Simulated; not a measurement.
## Charge state −1 of V_Ta in LiTaO3 (R3c)

One charge state (−1) of a vacancy in LiTaO3 (R3c), run in a cell of 80 host atoms with 1 Ta taken out.

Calculated with an electronic-structure code; plane-wave PAW DFT, PBEsol; relaxation and single points of a defect supercell at fixed charge in a uniform background.

**1. Starting point**

The cell holds 79 atoms: 16 Li, 15 Ta and 48 O. Cell: a = 10.934 Å, b = 10.934 Å, c = 10.934 Å, α = 56.1°, β = 56.1°, γ = 56.1°. It derives from LiTaO3 (space group R3c). Nearest the centre at fractional (0.500, 0.500, 0.500): O55 at 1.92 Å, O67 at 1.92 Å, O36 at 1.92 Å, O29 at 2.06 Å, O48 at 2.06 Å, O14 at 2.06 Å, Li2 at 2.99 Å, Li30 at 3.05 Å. The cell carries charge −1.

Structure file:

```xyz
79
Lattice="5.1392 2.9671 9.1830 -5.1392 2.9671 9.1830 0.0000 -5.9342 9.1830" Properties=species:S:1:pos:R:3 pbc="T T T"
Li    0.0000    0.0000    3.8900
Li    0.0000    0.0000   10.7772
Ta    0.0000    0.0000    6.8761
O     0.6359    1.5305    7.8359
O    -0.9262    1.2690    5.5401
O     1.5621    0.1676    5.5401
O    -0.6359   -1.4367    5.5401
O    -1.6434   -0.2145    7.8359
O     1.0075   -1.3160    7.8359
Li    0.0000   -2.9671    8.4815
Li    0.0000   -2.9671   15.3687
Ta    0.0000   -2.9671   18.3549
Ta    0.0000   -2.9671   11.4676
O     0.6359   -1.4367   12.4274
O    -0.9262   -1.6981   10.1316
O     1.5621   -2.7995   10.1316
O    -0.6359   -4.4038   10.1316
O    -1.6434   -3.1816   12.4274
O     1.0075   -4.2831   12.4274
Li   -2.5696    1.4836    8.4815
Li   -2.5696    1.4836   15.3687
Ta   -2.5696    1.4836   18.3549
Ta   -2.5696    1.4836   11.4676
O    -1.9337    3.0140   12.4274
O    -3.4958    2.7526   10.1316
O    -1.0075    1.6512   10.1316
O    -3.2055    0.0469   10.1316
O    -4.2130    1.2690   12.4274
O    -1.5621    0.1676   12.4274
Li   -2.5696   -1.4836   13.0730
Li   -2.5696   -1.4836   19.9602
Ta   -2.5696   -1.4836   22.9464
Ta   -2.5696   -1.4836   16.0591
O    -1.9337    0.0469   17.0189
O    -3.4958   -0.2145   14.7231
O    -1.0075   -1.3160   14.7231
O    -3.2055   -2.9202   14.7231
O    -4.2130   -1.6981   17.0189
O    -1.5621   -2.7995   17.0189
Li    2.5696    1.4836    8.4815
Li    2.5696    1.4836   15.3687
Ta    2.5696    1.4836   18.3549
Ta    2.5696    1.4836   11.4676
O     3.2055    3.0140   12.4274
O     1.6434    2.7526   10.1316
O     4.1317    1.6512   10.1316
O     1.9337    0.0469   10.1316
O     0.9262    1.2690   12.4274
O     3.5771    0.1676   12.4274
Li    2.5696   -1.4836   13.0730
Li    2.5696   -1.4836   19.9602
Ta    2.5696   -1.4836   22.9464
Ta    2.5696   -1.4836   16.0591
O     3.2055    0.0469   17.0189
O     1.6434   -0.2145   14.7231
O     4.1317   -1.3160   14.7231
O     1.9337   -2.9202   14.7231
O     0.9262   -1.6981   17.0189
O     3.5771   -2.7995   17.0189
Li    0.0000    2.9671   13.0730
Li    0.0000    2.9671   19.9602
Ta    0.0000    2.9671   22.9464
Ta    0.0000    2.9671   16.0591
O     0.6359    4.4976   17.0189
O    -0.9262    4.2362   14.7231
O     1.5621    3.1347   14.7231
O    -0.6359    1.5305   14.7231
O    -1.6434    2.7526   17.0189
O     1.0075    1.6512   17.0189
Li    0.0000    0.0000   17.6645
Li    0.0000    0.0000   24.5517
Ta    0.0000    0.0000   27.5379
Ta    0.0000    0.0000   20.6506
O     0.6359    1.5305   21.6104
O    -0.9262    1.2690   19.3146
O     1.5621    0.1676   19.3146
O    -0.6359   -1.4367   19.3146
O    -1.6434   -0.2145   21.6104
O     1.0075   -1.3160   21.6104
```

Screening for the image-charge correction: ε∞ = (5.06, 5.06, 5.17), ε0 = (42.66, 42.66, 37.55), from a response run on this crystal (DFPT, PBEsol) at that run's own cell.

The cell's shortest repeat is 10.3 Å.

The total moment is held at 2 μB.

**2. Geometry, PBEsol**

Each atom starts 0.05 Å or so off its site in a random direction: a symmetric start keeps its symmetry, and would miss off-centre moves and Jahn–Teller distortions. Forces are taken at one point at (¼, ¼, ¼). The cell holds 1 electron more than the neutral one, with a uniform background that keeps it neutral on the whole. The moment is locked at 2 μB to get this spin state; other moments, where tried, are runs of their own.

Contents of qm1_M2.relax/input.yaml:

```yaml
crystal:
  lattice:
    - [2.56960308, 1.48356101, 4.59149847]
    - [-2.56960308, 1.48356101, 4.59149847]
    - [0.0, -2.96712207, 4.59149845]
  atoms:
    - { symbol: Li, position: [0.28240328, 0.28240328, 0.28240328] }
    - { symbol: Li, position: [0.78240328, 0.78240328, 0.78240328] }
    - { symbol: Ta, position: [0.99919127, 0.99919127, 0.99919127] }
    - { symbol: Ta, position: [0.49919127, 0.49919127, 0.49919127] }
    - { symbol: O, position: [0.86454189, 0.61706691, 0.22499564] }
    - { symbol: O, position: [0.36454189, 0.72499564, 0.11706691] }
    - { symbol: O, position: [0.72499564, 0.11706691, 0.36454189] }
    - { symbol: O, position: [0.11706691, 0.36454189, 0.72499564] }
    - { symbol: O, position: [0.22499564, 0.86454189, 0.61706691] }
    - { symbol: O, position: [0.61706691, 0.22499564, 0.86454189] }
  supercell: [2, 2, 2]
  defects: [{ vacancy: 2 }]
total_charge: -1
basis:
  ecutwfc: 420
  xc_grid: 2
hamiltonian:
  xc: pbesol
kpoints:
  mp_grid: { grid: [1, 1, 1], shift: [0.25, 0.25, 0.25] }
magnetization:
  spin_polarized: true
  initial_magnetization: 2
  spin_locking: { lock_magnetization: hard }
scf:
  occupations: { method: fixed }
  max_iter: 80
output:
  forces: true
  charged_corrections:
    epsilon: [5.06, 5.06, 5.17]
    static_epsilon: [42.66, 42.66, 37.55]
relax:
  f_tol: 0.02
  max_steps: 80
  random_displacement: { amplitude: 0.05, seed: 4964 }
checkpoint:
  write: "../qm1_M2.relax.run"
  compress: false
  write_wavefunctions: true
  write_every: 100000
```

The run is started by

```
$ dft run input.yaml --threads 4 --pin off --max-ram 14131MiB --backend cpu --events-out ev --progress --plain --runs-dir out
```

Numbers of over 12 decimals in the logs are rounded to 6 here.

Log:

```text
[... repeated set-up lines and file paths are left out, and long positions are rounded to six places ...]
Engine: dft, aarch64-unknown-linux-gnu
Pseudopotentials: kind: paw
Pseudopotential: Li, paw, valence charge 3, recommended cutoff 420 eV (normal), Li.paw
Pseudopotential: Ta, paw, valence charge 13, recommended cutoff 420 eV (normal), Ta.paw
Pseudopotential: O, paw, valence charge 6, recommended cutoff 420 eV (normal), O.paw
Functional definition: PBEsol
  exchange = pbesol_x
  correlation = pbesol_c
Crystal: 79 atoms, lattice volume = 840.170 Å³
Basis set: ecut = 420 eV, 16399 PW (Γ), exchange–correlation on 150×150×150 points (8 copies of the dense FFT grid, shifted against one another)
Bands: 346, of which v1, the nominal top of the filled ones, is band 266 counted from 1 (265 counted from 0)
Symmetry: 1 space group operations
k-points: 1
Non-local potential: Li, projectors of the file, l = 0: 3, l = 1: 2, l = 2: 1
Non-local potential: Ta, projectors of the file, l = 0: 3, l = 1: 2, l = 2: 2, l = 3: 1
Non-local potential: O, projectors of the file, l = 0: 2, l = 1: 2, l = 2: 1
PAW form: soft (Blöchl's): semilocal exchange-correlation on the pseudo side does not see the compensation charge
PAW frozen core: Ta, regenerated for the run's functional, and the local potential with it (the file was generated under x = pbe(κ = 0.804, μ = 0.219515), c = pbe(β = 0.066725))
PAW frozen core: O, regenerated for the run's functional, and the local potential with it (the file was generated under x = pbe(κ = 0.804, μ = 0.219515), c = pbe(β = 0.066725))
PAW one-centre angular grid: Li, 110 points (default); XC on 64 Gauss nodes
PAW one-centre angular grid: Ta, 590 points (default); XC on 64 Gauss nodes
PAW one-centre angular grid: O, 110 points (default); XC on 64 Gauss nodes
Initial density: superposition of atomic densities (chi_scale 0.1, normalization cell, long waves kept (reshape's long-wave potential 0.45 eV rms))
Starting moments: Σ|m| = 2 μB on 79 of 79 sites
Initial wavefunctions: pseudopotential atomic-orbital guess
Functional: x = pbesol(κ = 0.804, μ = 0.123457), c = pbesol(β = 0.046)
SCF iter   1: F=—  HF=-177343.920244 eV  |F-HF|=—  |Δ(HF+E_count)|=         —  Δρ=4.73e-2 (↑3.51e-2 ↓4.73e-2)  dr2=7.01e1  dr2_m=9.84e-1  M=2.000 μB ∫|m|=2.091 μB  β_m=0.30  ethr=3.10e-3  ⟨swp⟩=5.0  Hψ=2138  notcnv=0  defer=150
preconditioner: auto → Resta (q_TF=auto, 2.528 Å⁻¹)  ε∞=5.0  [insulator: Δε(μ)=0.102 eV  Ē_g=12.518 eV  n_scr=222 (ndim 8)  ℏωp=25.0 eV  f_vac=0.000  ε∞_Penn≈5.0]
spin=Collinear: Resta preconditioning applied to the charge; magnetization (m = ρ↑ − ρ↓) channel mixes plain (no charge-response kernel on spin).
SCF iter   2: F=—  HF=-177338.746065 eV  |F-HF|=—  |Δ(HF+E_count)|=    5.17e0  Δρ=3.89e-2 (↑2.88e-2 ↓3.89e-2)  dr2=4.52e1  dr2_m=8.13e-1  M=2.000 μB ∫|m|=2.103 μB  β_m=0.32  ethr=3.10e-3  ⟨swp⟩=3.0  Hψ=1080  notcnv=0  defer=153
SCF iter   3: F=—  HF=-177338.415635 eV  |F-HF|=—  |Δ(HF+E_count)|=   3.30e-1  Δρ=3.60e-2 (↑2.47e-2 ↓3.60e-2)  dr2=3.37e1  dr2_m=8.47e-1  M=2.000 μB ∫|m|=2.137 μB  β_m=0.28  ethr=3.10e-3  ⟨swp⟩=3.0  Hψ=1098  notcnv=0  defer=150
SCF iter   4: F=—  HF=-177336.671606 eV  |F-HF|=—  |Δ(HF+E_count)|=    1.74e0  Δρ=3.45e-2 (↑2.16e-2 ↓3.45e-2)  dr2=3.90e1  dr2_m=7.52e-1  M=2.000 μB ∫|m|=2.181 μB  β_m=0.49  ethr=3.10e-3  ⟨swp⟩=2.0  Hψ=704  notcnv=0  defer=150
SCF iter   5: F=—  HF=-177337.854532 eV  |F-HF|=—  |Δ(HF+E_count)|=    1.18e0  Δρ=3.42e-2 (↑2.15e-2 ↓3.42e-2)  dr2=3.35e1  dr2_m=8.10e-1  M=2.000 μB ∫|m|=2.218 μB  β_m=0.37  ethr=3.10e-3  ⟨swp⟩=3.0  Hψ=1038  notcnv=0  defer=153
SCF iter   6: F=—  HF=-177336.846088 eV  |F-HF|=—  |Δ(HF+E_count)|=    1.01e0  Δρ=3.23e-2 (↑1.54e-2 ↓3.23e-2)  dr2=3.01e1  dr2_m=9.69e-1  M=2.000 μB ∫|m|=2.255 μB  β_m=0.35  ethr=3.10e-3  ⟨swp⟩=2.0  Hψ=871  notcnv=0  defer=150
SCF iter   7: F=—  HF=-177337.015122 eV  |F-HF|=—  |Δ(HF+E_count)|=   1.69e-1  Δρ=3.46e-2 (↑1.81e-2 ↓3.46e-2)  dr2=3.79e1  dr2_m=1.04e0  M=2.000 μB ∫|m|=2.299 μB  β_m=0.28  ethr=3.10e-3  ⟨swp⟩=2.0  Hψ=700  notcnv=0  defer=150
SCF iter   8: F=—  HF=-177335.839865 eV  |F-HF|=—  |Δ(HF+E_count)|=    1.18e0  Δρ=2.67e-2 (↑1.54e-2 ↓2.67e-2)  dr2=2.35e1  dr2_m=5.88e-1  M=2.000 μB ∫|m|=2.294 μB  β_m=0.29  ethr=3.10e-3  ⟨swp⟩=2.0  Hψ=727  notcnv=0  defer=151
SCF iter   9: F=—  HF=-177335.236401 eV  |F-HF|=—  |Δ(HF+E_count)|=   6.03e-1  Δρ=2.12e-2 (↑1.06e-2 ↓2.12e-2)  dr2=1.21e1  dr2_m=5.30e-1  M=2.000 μB ∫|m|=2.317 μB  β_m=0.32  ethr=3.10e-3  ⟨swp⟩=2.0  Hψ=545  notcnv=0  defer=150
SCF iter  10: F=—  HF=-177334.991495 eV  |F-HF|=—  |Δ(HF+E_count)|=   2.45e-1  Δρ=1.36e-2 (↑1.36e-2 ↓1.31e-2)  dr2=6.44e0  dr2_m=3.75e-1  M=2.000 μB ∫|m|=2.478 μB  β_m=0.31  ethr=2.28e-3  ⟨swp⟩=1.0  Hψ=627  notcnv=0  defer=150
SCF iter  11: F=—  HF=-177335.001604 eV  |F-HF|=—  |Δ(HF+E_count)|=   1.01e-2  Δρ=1.18e-2 (↑9.19e-3 ↓1.18e-2)  dr2=2.60e0  dr2_m=3.53e-1  M=2.000 μB ∫|m|=2.866 μB  β_m=0.24  ethr=1.21e-3  ⟨swp⟩=2.0  Hψ=649  notcnv=0  defer=151
SCF iter  12: F=—  HF=-177335.028792 eV  |F-HF|=—  |Δ(HF+E_count)|=   2.72e-2  Δρ=1.11e-2 (↑1.11e-2 ↓1.04e-2)  dr2=1.65e0  dr2_m=5.85e-1  M=2.000 μB ∫|m|=3.519 μB  β_m=0.32  ethr=4.89e-4  ⟨swp⟩=2.0  Hψ=545  notcnv=0  defer=151
SCF iter  13: F=—  HF=-177335.165781 eV  |F-HF|=—  |Δ(HF+E_count)|=   1.37e-1  Δρ=1.37e-2 (↑6.38e-3 ↓1.37e-2)  dr2=2.90e0  dr2_m=4.64e-1  M=2.000 μB ∫|m|=3.307 μB  β_m=0.14  ethr=3.11e-4  ⟨swp⟩=2.0  Hψ=703  notcnv=0  defer=151
SCF iter  14: F=—  HF=-177335.185949 eV  |F-HF|=—  |Δ(HF+E_count)|=   2.02e-2  Δρ=1.00e-2 (↑6.30e-3 ↓1.00e-2)  dr2=1.87e0  dr2_m=2.63e-1  M=2.000 μB ∫|m|=3.639 μB  β_m=0.27  ethr=3.11e-4  ⟨swp⟩=2.0  Hψ=922  notcnv=0  defer=151
SCF iter  15: F=—  HF=-177335.241177 eV  |F-HF|=—  |Δ(HF+E_count)|=   5.52e-2  Δρ=8.09e-3 (↑8.09e-3 ↓6.05e-3)  dr2=1.88e0  dr2_m=8.53e-2  M=2.000 μB ∫|m|=4.004 μB  β_m=0.27  ethr=3.11e-4  ⟨swp⟩=2.5  Hψ=947  notcnv=0  defer=151
SCF iter  16: F=—  HF=-177335.174705 eV  |F-HF|=—  |Δ(HF+E_count)|=   6.65e-2  Δρ=6.87e-3 (↑3.87e-3 ↓6.87e-3)  dr2=4.57e-1  dr2_m=1.05e-1  M=2.000 μB ∫|m|=3.852 μB  β_m=0.63  ethr=3.11e-4  ⟨swp⟩=2.0  Hψ=637  notcnv=0  defer=150
SCF iter  17: F=—  HF=-177335.241101 eV  |F-HF|=—  |Δ(HF+E_count)|=   6.64e-2  Δρ=2.06e-2 (↑3.13e-3 ↓2.06e-2)  dr2=5.09e0  dr2_m=8.16e-1  M=2.000 μB ∫|m|=3.851 μB  β_m=0.59  ethr=8.59e-5  ⟨swp⟩=2.5  Hψ=860  notcnv=0  defer=150  recentre
SCF iter  18: F=—  HF=-177335.256901 eV  |F-HF|=—  |Δ(HF+E_count)|=   1.58e-2  Δρ=1.69e-2 (↑5.64e-3 ↓1.69e-2)  dr2=3.89e0  dr2_m=5.98e-1  M=2.000 μB ∫|m|=3.923 μB  β_m=0.53  ethr=8.59e-5  ⟨swp⟩=2.5  Hψ=839  notcnv=0  defer=151
[...]
relax step   7: F+E_penalty+E_count = -177337.83293565 eV  Δ(F+E_penalty+E_count) = +5.693e-2 eV  max|allowed force component| = 1.088e0 eV/Å  Δτ_max = 0.1125 Å  (13 SCF iters, dr2 threshold 8.28e-6 eV, rejected (line search))
relax step   8: F+E_penalty+E_count = -177337.91981589 eV  Δ(F+E_penalty+E_count) = -2.995e-2 eV  max|allowed force component| = 1.749e-1 eV/Å  Δτ_max = 0.0514 Å  (14 SCF iters, accepted)
relax step   9: F+E_penalty+E_count = -177337.92453219 eV  Δ(F+E_penalty+E_count) = -4.716e-3 eV  max|allowed force component| = 1.935e-1 eV/Å  Δτ_max = 0.0123 Å  (10 SCF iters, dr2 threshold 1.54e-5 eV, accepted)
relax step  10: F+E_penalty+E_count = -177337.89723578 eV  Δ(F+E_penalty+E_count) = +2.730e-2 eV  max|allowed force component| = 6.353e-1 eV/Å  Δτ_max = 0.1500 Å  (9 SCF iters, dr2 threshold 2.16e-5 eV, rejected (line search))
relax step  11: F+E_penalty+E_count = -177337.94182895 eV  Δ(F+E_penalty+E_count) = -1.730e-2 eV  max|allowed force component| = 2.094e-1 eV/Å  Δτ_max = 0.0582 Å  (14 SCF iters, accepted)
relax step  12: F+E_penalty+E_count = -177337.95611660 eV  Δ(F+E_penalty+E_count) = -1.429e-2 eV  max|allowed force component| = 2.299e-1 eV/Å  Δτ_max = 0.0734 Å  (7 SCF iters, dr2 threshold 4.38e-5 eV, accepted)
relax step  13: F+E_penalty+E_count = -177337.96187316 eV  Δ(F+E_penalty+E_count) = -5.757e-3 eV  max|allowed force component| = 8.705e-2 eV/Å  Δτ_max = 0.0093 Å  (5 SCF iters, dr2 threshold 5.29e-5 eV, accepted)
relax step  14: F+E_penalty+E_count = -177337.96537686 eV  Δ(F+E_penalty+E_count) = -3.504e-3 eV  max|allowed force component| = 3.737e-2 eV/Å  Δτ_max = 0.0245 Å  (7 SCF iters, dr2 threshold 1.09e-6 eV, accepted)
relax step  15: F+E_penalty+E_count = -177337.96662243 eV  Δ(F+E_penalty+E_count) = -1.246e-3 eV  max|allowed force component| = 3.131e-2 eV/Å  Δτ_max = 0.0196 Å  (9 SCF iters, accepted)
relax step  16: F+E_penalty+E_count = -177337.96685204 eV  Δ(F+E_penalty+E_count) = -2.296e-4 eV  max|allowed force component| = 3.184e-2 eV/Å  Δτ_max = 0.0103 Å  (8 SCF iters, accepted)
relax step  17: F+E_penalty+E_count = -177337.96702531 eV  Δ(F+E_penalty+E_count) = -1.733e-4 eV  max|allowed force component| = 1.317e-2 eV/Å  Δτ_max = 0.0056 Å  (6 SCF iters, dr2 threshold 7.12e-7 eV, accepted)
iter 1 solved again at ethr=4.65e-11 eV; its pass at ethr=3.10e-3 eV (dr2=2.47e-7 eV) is discarded
SCF iter   1: F=—  HF=-177337.967025 eV  |F-HF|=—  |Δ(HF+E_count)|=         —  Δρ=3.38e-6 (↑3.38e-6 ↓2.16e-6)  dr2=2.47e-7  dr2_m=1.54e-8  M=2.000 μB ∫|m|=4.290 μB  β_m=0.30  ethr=4.65e-11  ⟨swp⟩=1.0  Hψ=1572  notcnv=0  defer=149
SCF iter   2: F=-177337.967025 eV  HF=-177337.967025 eV  |F-HF|=1.80e-9  |Δ(HF+E_count)|=   1.53e-8  Δρ=1.39e-6 (↑1.39e-6 ↓1.30e-6)  dr2=5.98e-8  dr2_m=4.15e-9  M=2.000 μB ∫|m|=4.290 μB  ethr=1.88e-11  ⟨swp⟩=2.0  Hψ=1579  notcnv=0
SCF 18 converged in 2 iterations: F = -177337.967025 eV  dr2 = 5.98e-8
relax step  18: F+E_penalty+E_count = -177337.96702544 eV  Δ(F+E_penalty+E_count) = -1.253e-7 eV  max|allowed force component| = 1.316e-2 eV/Å  Δτ_max = 0.0000 Å  (2 SCF iters, accepted)
NSCF: frozen V_eff on 1 k-points
the band table was solved once a step of the walk had ended and its energy, with any forces and stress, was formed, with the checks that follow a solve (3019 applications of the Hamiltonian). They found nothing against the state; [...]
SCF converged after 2 iterations
Magnetization: 2.0000 μB (267.0000 up, 265.0000 down)
Absolute magnetization: 4.2959 μB (∫|ρ↑−ρ↓|, with the PAW one-centre terms)
Spin contamination: 1.0071 ħ² per cell (⟨S²⟩ above its minimum at these occupations)
Per-site moments (μB) at R_I (Å): [(1.5233218035811062e-5, 0.819866), (0.000747192, 0.801901), (-9.370617297699286e-5, 0.787766), [... 76 left out ...]
Free energy (F): -177337.967025 eV
Harris-Foulkes:  -177337.967025 eV  (|F-HF|=1.80e-9)
Internal energy: -177337.967025 eV  (E = F + TS)
E sigma→0 (E₀):  -177337.967025 eV
Fermi energy:    7.260977 (↑ 7.232792, ↓ 7.260977) eV
--- Per-component energies (eV) ---
  E_band       = -4736.714058
  E_kinetic    = 14223.950657
  E_local      = -32685.116683  (includes V_loc(G=0)·N_el)
  E_nonlocal   = 2056.688094
  E_hartree    = 11536.752668
  E_xc         = -6922.631461
  E_vxc        = -7765.221186  (∫ρ·V_xc dr)
  E_paw        = -131725.404953  (= ΣΔE_a)
  E_vpaw       = -3640.642206  (= ΣTr[D̂ρ^β])
  E_aug_tail   = 0.120338  (compensation charges beyond the density's cutoff)
  E_ewald      = -33827.224202
  E_core_change = 4.898517  (= ΣΔE_core)
  E_smearing   = -0.000000  (= −TS)
  E_closure    = -0.000000  (closes the sum)
  E_deformation_potential = -17.576737  (in the stress; not in F)
  Σ components = -177337.967025   (vs F -177337.967025, Δ=0.00e0)
--- Forces (eV/Å), atoms counted from 1 ---
  atom   1  Li     0.00052127     0.00062042     0.00027730
  atom   2  Li    -0.00012022    -0.00079024    -0.00053036
  [... 11 atoms left out ...]
  atom  14  O     -0.00123212     0.00036982    -0.00090687
  [... 14 atoms left out ...]
  atom  29  O      0.00267105    -0.00587248     0.00353978
  atom  30  Li     0.00090951    -0.00140399     0.00062446
  [... 5 atoms left out ...]
  atom  36  O     -0.00012227     0.00014070    -0.00171610
  [... 11 atoms left out ...]
  atom  48  O     -0.00081095     0.00007970    -0.00005547
  [... 1 atom left out ...]
  atom  50  Li     0.00147748    -0.00106349    -0.00061669
  [... 4 atoms left out ...]
  atom  55  O     -0.00092517    -0.00090896    -0.00071504
  [... 4 atoms left out ...]
  atom  60  Li    -0.00039035     0.00055878     0.00079110
  [... 6 atoms left out ...]
  atom  67  O     -0.00011039    -0.00044409    -0.00138189
  [... 12 atoms left out ...]
  max |Σ_I F_I| component: 4.69e-5 eV/Å
--- Charged-cell corrections in eV (Makov–Payne, q = -1.000 e, ε = [42.660, 42.660, 37.550]) ---
  F (periodic)     = -177337.967025  (uncorrected; the corrections below are reported, never added to it)
  E_corr1          = +0.053693  (monopole, q²α_M/2ε̄L, of the cell on which ε is isotropic)
  F Makov-Payne    = -177337.913332  (F + E_corr1; no measured alignment; for a localised charge, not one spread in a band: unchecked)
  no potential alignment in this run, which stands beside a crystal: run the host's input off dft write-host-input, and read the two finished runs by dft place-levels (neither reads a slab, a wire or a sheet, whose cell leaves a vacuum)
--- Band table (eV) ---
  k-point 0 ↑: bands = ["-59.8515", "-59.8392", "-59.8305", "-59.7949", [... 338 left out ...] "17.5305", "17.6097", "17.6289", "17.7072"]
  k-point 0 ↓: bands = ["-59.8508", "-59.8393", "-59.8311", "-59.7960", [... 338 left out ...] "17.5455", "17.6364", "17.6516", "17.7112"]
--- Relaxed structure (18 steps of the walk, 16 accepted, 0 SCFs on fresh bases) ---
  F+E_penalty+E_count = -177337.96702544 eV   max|allowed force component| = 1.316e-2 eV/Å
  atoms:
    - { symbol: Li, position: [0.141635, 0.144102, 0.139183] }
    - { symbol: Li, position: [0.410860, 0.410504, 0.413911] }
    [... 11 atoms left out ...]
    - { symbol: O, position: [0.431376, 0.292237, 0.620414] }
    [... 14 atoms left out ...]
    - { symbol: O, position: [0.260627, 0.616498, 0.439442] }
    - { symbol: Li, position: [0.153017, 0.630371, 0.642022] }
    [... 5 atoms left out ...]
    - { symbol: O, position: [0.315713, 0.561307, 0.716401] }
    [... 11 atoms left out ...]
    - { symbol: O, position: [0.615659, 0.433597, 0.292711] }
    [... 1 atom left out ...]
    - { symbol: Li, position: [0.636113, 0.169258, 0.619333] }
    [... 4 atoms left out ...]
    - { symbol: O, position: [0.722775, 0.317245, 0.558661] }
    [... 4 atoms left out ...]
    - { symbol: Li, position: [0.633164, 0.632217, 0.165754] }
    [... 6 atoms left out ...]
    - { symbol: O, position: [0.560057, 0.718860, 0.320335] }
    [... 12 atoms left out ...]
```

The job ended after 8.7 min (4 threads of Arm Neoverse V2, shared host; peak memory 3.4 GiB; 34 min of CPU time).

Step by step:

| step | energy less that of the first step (eV) | largest force component (eV/Å) |
| --- | --- | --- |
| 1 | 0.0000 | 2.7140 |
| 2 | -1.5350 | 0.8814 |
| 3 | -2.0917 | 0.6567 |
| 4 | -2.4034 | 0.8218 |
| 5 | -2.6121 | 0.3249 |
| 6 | -2.6864 | 0.2302 |
| 7 | -2.6295 | 1.0879 |
| 8 | -2.7164 | 0.1749 |
| 9 | -2.7211 | 0.1935 |
| 10 | -2.6938 | 0.6353 |
| 11 | -2.7384 | 0.2094 |
| 12 | -2.7527 | 0.2299 |
| 13 | -2.7584 | 0.0871 |
| 14 | -2.7619 | 0.0374 |
| 15 | -2.7632 | 0.0313 |
| 16 | -2.7634 | 0.0318 |
| 17 | -2.7636 | 0.0132 |
| 18 | -2.7636 | 0.0132 |

Relaxation steps 7, 10 were tried and not accepted.

The atoms that moved most (Å, from the sites as typed, ahead of the random displacement, the mean shift of all atoms taken out):

| atom | dx | dy | dz | length |
| --- | --- | --- | --- | --- |
| Li2 | -0.001 | -0.022 | 0.566 | 0.567 |
| O29 | -0.270 | -0.176 | -0.337 | 0.466 |
| O55 | 0.438 | -0.018 | -0.042 | 0.440 |
| O36 | -0.258 | -0.336 | -0.091 | 0.433 |
| O67 | -0.183 | 0.360 | -0.037 | 0.406 |
| Li50 | -0.173 | 0.195 | 0.010 | 0.261 |
| Li60 | 0.002 | -0.199 | 0.069 | 0.211 |
| O14 | 0.076 | -0.101 | -0.085 | 0.152 |

The largest force component ends at 0.0132 eV/Å, within the tolerance of 0.02 eV/Å. The energy fell by 2.76 eV, counted from the randomly displaced start.

The atoms nearest to the centre after the run:

| atom | distance (Å) |
| --- | --- |
| O48 | 2.201 |
| O14 | 2.210 |
| O36 | 2.251 |
| O67 | 2.259 |
| O55 | 2.289 |
| Li2 | 2.420 |
| O29 | 2.479 |
| Li50 | 2.806 |
| Li60 | 2.840 |

(Continued in part 2 of 2.)

[Logs are printed without paths, hosts, clocks, repeated set-up lines and the standing remarks that a program may print on its own settings, such as how far it seeks lower states.]

[Hosts, paths, dates, database ids (printed as entryN), source tags and the programs' standing remarks are cut or masked in the printed files.]

[A defect's name tells the site on which it was built; relaxed atoms can leave that site.]

[For some hosts the program warned that the k-mesh of the response run may be too coarse for force constants and the static dielectric constant; such warnings are not shown here.]
